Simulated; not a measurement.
**Cost against accuracy in the optics of SnS**

Aim: to see which settings the spectrum of SnS depends on, and what each costs.

Main program and level: unnamed code; DFT, PBE, plane-wave PAW, default files, scalar-relativistic, independent-particle optical response without local fields.

Most raw output is cut from this account.

**1. Starting point**

The cell holds 4 atoms: 2 Sn and 2 S. Cell: a = 4.334 Å, b = 3.987 Å, c = 29.651 Å, α = 90.0°, β = 90.0°, γ = 90.0°. It derives from SnS. One layer cut from layered SnS. Vacuum lies along c. The height across the vacuum is the one that the program set for its solve, not the one typed.

**2. Relaxation**

Spectra hang on bond lengths, so the cell is first brought to its minimum.

This step: DFT, PBE, plane-wave PAW, default files, scalar-relativistic, relaxation.

The input, input.yaml:

```yaml
crystal:
  lattice:
    - [4.334, 0.0, 0.0]
    - [0.0, 3.987, 0.0]
    - [0.0, 0.0, 18.92544]
  atoms:
    - { symbol: Sn, position: [0.0, 0.0, 0.57728856] }
    - { symbol: Sn, position: [0.5, 0.5, 0.42271144] }
    - { symbol: S, position: [0.0991, 0.0, 0.44034696] }
    - { symbol: S, position: [0.5991, 0.5, 0.55965304] }
  periodic: [true, true, false]
kpoints:
  mp_grid: { grid: [6, 7, 1] }
scf:
  occupations: { method: fermi_dirac, width: 0.05 }
hamiltonian:
  xc: pbe
  pseudopotentials: { kind: paw }
output:
  forces: true
  stress: true
relax:
  f_tol: 0.02
  max_steps: 50
  cell: {}
```

Command:

```
dft run input.yaml --threads 4 --pin off --max-ram 8192MiB --backend cpu --events-out ev --progress --plain --runs-dir out
```

The job ended after 26 s (4 threads of Arm Neoverse V2, shared host; peak memory 0.76 GiB; 95 s of CPU time).

With the open boundary the program solves in a cell lengthened to 29.7 Å along the normal; volumes below are of that cell.

Relaxation path:

```tsv
step	energy less that of the first step (eV)	largest force component (eV/Å)	volume (Å³)
1	0.0000	0.1913	512.36
2	-0.0188	0.0851	521.30
3	-0.0218	0.0307	523.67
4	-0.0225	0.0084	524.89
5	-0.0229	0.0053	524.86
6	-0.0236	0.0005	522.47
7*	-0.0240	0.0006	522.47
```

Relaxation steps marked * repeat the geometry before them on a plane-wave basis chosen anew for their cell, so energy and pressure can jump there.

Forces are held to the 4 operations that the run works with; a distortion that breaks them can't arise in this run.

```tsv
cell as run	before	after	change
a (Å)	4.334	4.333	-0.0 %
b (Å)	3.987	4.066	+2.0 %
```

The atoms that moved most (Å, along periodic axes as changes of fractional coordinates times the final cell, across vacuum about the mean position):

```tsv
atom	dx	dy	dz	length
Sn2	0.034	0.000	0.035	0.049
Sn1	0.034	0.000	-0.035	0.049
S4	-0.034	0.000	0.011	0.036
S3	-0.034	0.000	-0.011	0.036
```

Final coordinates:

```cif
data_structure
_symmetry_space_group_name_H-M 'P 1'
_symmetry_Int_Tables_number 1
_cell_length_a 4.3332
_cell_length_b 4.0664
_cell_length_c 29.6509
_cell_angle_alpha 90.000
_cell_angle_beta 90.000
_cell_angle_gamma 90.000
_cell_volume 522.47
loop_
_atom_site_label
_atom_site_type_symbol
_atom_site_fract_x
_atom_site_fract_y
_atom_site_fract_z
_atom_site_occupancy
Sn1 Sn 0.00788 0.00000 0.36728 1
Sn2 Sn 0.50788 0.50000 0.27099 1
S3 S 0.09122 0.00000 0.28068 1
S4 S 0.59122 0.50000 0.35759 1
```

The relaxation ends with a largest force component of 5.7e-4 eV/Å.

**3. Spectrum**

The spectrum is a sum over vertical transitions between filled and empty bands at the fixed density, so many empty bands are needed.

This step: DFT, PBE, plane-wave PAW, default files, scalar-relativistic, independent-particle optical response without local fields.

The input, input.yaml:

```yaml
crystal:
  lattice:
    - [4.333209989, 0.0, 0.0]
    - [0.0, 4.0664074437, 0.0]
    - [0.0, 0.0, 17.86]
  atoms:
    - { symbol: Sn, position: [0.0078833684, 0.0, 0.5799282411] }
    - { symbol: Sn, position: [0.5078833684, 0.5, 0.4200717589] }
    - { symbol: S, position: [0.0912166316, 0.0, 0.4361547751] }
    - { symbol: S, position: [0.5912166316, 0.5, 0.5638452249] }
kpoints:
  mp_grid: { grid: [6, 7, 1] }
scf:
  occupations: { method: fixed }
hamiltonian:
  xc: pbe
  pseudopotentials: { kind: paw }
output:
  optics:
    e_range: [0, 15]
    de: 0.05
    sigma: 0.15
    nscf_kmesh: { grid: [12, 12, 1] }
    bands: { spectra_wanted_up_to: 15 }
```

Wall time 84 s (4 threads); peak memory 1.7 GiB.

Numbers from this step:

| Item | Value |
| --- | --- |
| static polarisability along x | 6.050 Å |
| onset (0.5 % absorbance, or the direct gap if higher) | 1.659 eV |
| strongest absorbance peak | 3.268 eV |
| peak absorbance | 20.77 % |
| least direct gap on the mesh | 1.659 eV |
| bands summed | 88 |
| spectra valid up to | 20.35 eV |
| program's estimate of the k-sum error in Im epsilon | 0.05 % |
| electrons in the f-sum | 22.62 |

The absorbance of the free sheet has structure finer than the step of the table below, so its rows give means over 0.5 eV, whole bins alone (the curve runs from 0 to 15 eV). Peaks (eV: height): E ∥ x 2.50: 19.0, 3.25: 20.7, 6.80: 10.9, 8.30: 9.06; E ∥ y 2.50: 19.5, 3.30: 20.0, 6.75: 11.1, 8.20: 9.37.

Table of absorbance of the free sheet by photon energy; means over each step:

```tsv
photon energy (eV)	E ∥ x (%)	E ∥ y (%)
1.0	3.8e-5	0
1.5	1.02	0.200
2.0	4.73	4.65
2.5	14.9	15.5
3.0	13.6	14.2
3.5	17.8	17.7
4.0	13.7	14.5
4.5	11.0	12.2
5.0	10.3	10.6
5.5	8.45	8.82
6.0	7.50	8.75
6.5	9.24	10.5
7.0	8.48	8.00
7.5	5.50	4.67
8.0	6.04	7.24
8.5	7.38	7.58
9.0	6.80	6.64
9.5	7.06	5.89
10.0	6.03	4.54
10.5	5.55	4.28
11.0	4.66	4.05
11.5	4.35	3.57
12.0	2.86	3.03
12.5	2.74	2.80
13.0	2.47	2.30
13.5	2.40	2.27
14.0	2.04	2.00
14.5	1.77	1.88
```

**4. Open boundary along the normal**

A sheet's results per area should not hang on the cell's height; this step tests that.

input.yaml: that of step 3 with these lines changed.

```diff
@@ -10,2 +10,3 @@
     - { symbol: S, position: [0.5912166316, 0.5, 0.5638452249] }
+  periodic: [true, true, false]
 kpoints:
```

It took 3.5 min on 4 threads; peak memory 2.7 GiB.

Numbers from this step:

```
bands summed           : 116
spectra valid up to    : 21.28 eV
electrons in the f-sum : 23.02
```

The absorbance of the free sheet, E ∥ x has structure finer than the step of the table below, so its rows give means over 0.5 eV, whole bins alone (the curve runs from 0 to 15 eV). Peaks (eV: height): base run 2.50: 19.0, 3.25: 20.7, 6.80: 10.9, 8.30: 9.06; open boundary along the normal 2.50: 19.0, 3.25: 20.7, 6.60: 11.1, 8.35: 8.55.

The runs together, line E ∥ x. Table of absorbance of the free sheet, E ∥ x by photon energy; means over each step:

```tsv
photon energy (eV)	base run (%)	open boundary along the normal (%)
1.0	3.8e-5	3.8e-5
1.5	1.02	1.02
2.0	4.73	4.73
2.5	14.9	14.9
3.0	13.6	13.6
3.5	17.8	17.8
4.0	13.7	13.7
4.5	11.0	11.0
5.0	10.3	10.3
5.5	8.45	8.34
6.0	7.50	7.34
6.5	9.24	9.96
7.0	8.48	7.98
7.5	5.50	5.05
8.0	6.04	6.72
8.5	7.38	7.36
9.0	6.80	6.66
9.5	7.06	6.98
10.0	6.03	6.13
10.5	5.55	5.39
11.0	4.66	4.75
11.5	4.35	4.39
12.0	2.86	2.89
12.5	2.74	2.72
13.0	2.47	2.44
13.5	2.40	2.31
14.0	2.04	2.15
14.5	1.77	1.83
```

The static polarisability stays at 6.05 Å, the least direct gap stays at 1.66 eV, the onset stays at 1.66 eV and the strongest peak stays at 3.27 eV, at 2.5 times the base run's time.

**5. Summary of results**

| Quantity | Value |
| --- | --- |
| static polarisability along x | 6.05 Å |
| onset (0.5 % absorbance, or the direct gap if higher) | 1.66 eV |
| strongest absorbance peak | 3.27 eV |
| peak absorbance | 20.8 % |

**Reading.** The static polarisability changes by under 1 % in “open boundary along the normal”. Lines 0.15 eV wide carry a tail of absorption under the direct gap, past the threshold already at 1.51 eV. Excitons and phonon-assisted transitions are missing, and so are local fields; PBE gaps are as a rule too small, which pulls the onset down and the polarisability up. In the base run ε includes the program's bounded estimate of what the bands above those summed add. Spin-orbit coupling is left out although heavy atoms are present. In the base run the cell is 17.9 Å high, and the in-plane polarisability is (ε − 1) times that height over 4π; a run in another cell uses its own height.

[Logs are printed without paths, hosts, clocks, repeated set-up lines and the standing remarks that a program may print on its own settings, such as how far it seeks lower states.]

[Hosts, paths, dates, database ids (printed as entryN), source tags and the programs' standing remarks are cut or masked in the printed files.]
